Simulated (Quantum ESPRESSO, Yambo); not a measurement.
NaCl (Fm-3m), treated twice.

The database entry behind the starting cell differs from later determinations by our own check (an axis about 0.4 % short against later determinations), so it need not match the best structure at ambient conditions.

```xyz
2
Lattice="0.0000 2.8100 2.8100 2.8100 0.0000 2.8100 2.8100 2.8100 0.0000" Properties=species:S:1:pos:R:3 pbc="T T T"
Na    0.0000    0.0000    0.0000
Cl    2.8100    2.8100    2.8100
```

The cell and positions come from the Crystallography Open Database and are kept as given unless a step says otherwise.

The first (Yambo, G0W0 on PBE, norm-conserving files, 4×4×4 mesh, 221 bands, screening to 231.3 eV, Godby-Needs plasmon pole) moved the gap on the mesh from 5.15 eV to 8.15 eV.

**Question.** What gap does the second give (Yambo, G0W0 on PBE, norm-conserving files, 4×4×4 mesh, 531 bands, screening to 353.7 eV, Godby-Needs plasmon pole)?

8.22 eV, that is +0.08 eV from the first. More bands and a higher cutoff deepen the correlation part, unequally for the two edges.

In the G0W0 run levels were corrected at 1 k point alone, so a gap called «on the mesh» is the least over those, and an edge elsewhere would be missed.

The 4×4×4 mesh is coarse for this cell, which bears on the long-range parts of exchange and screening.

Measured cost of this study's runs, whether or not they are used above (PBE, NaCl, 2 atoms, cutoff 76 Ry), all on 4 MPI ranks of Arm Neoverse V2, shared host:

| program | run | k-mesh | bands | wall time |
| --- | --- | --- | --- | --- |
| Quantum ESPRESSO's pw.x | SCF | 6×6×6 | – | 3.4 s |
| Quantum ESPRESSO's pw.x | states at fixed density | 4×4×4 | 531 | 62 s |

Each time is that of one step. Some steps read the files of earlier runs, which need not all be listed here.

[Paths, hosts, dates, memory and timing lines, banners, echoed tables and standing remarks are left out of the program output.]

[Logs are printed without paths, hosts, clocks, repeated set-up lines and the standing remarks that a program may print on its own settings, such as how far it seeks lower states.]

[Runs of the session that timed out or met a known fault of the program may be left out.]

[Hosts, paths, dates, database ids (printed as entryN), source tags and the programs' standing remarks are cut or masked in the printed files.]

[This study's Quantum ESPRESSO runs used version 7.5.]
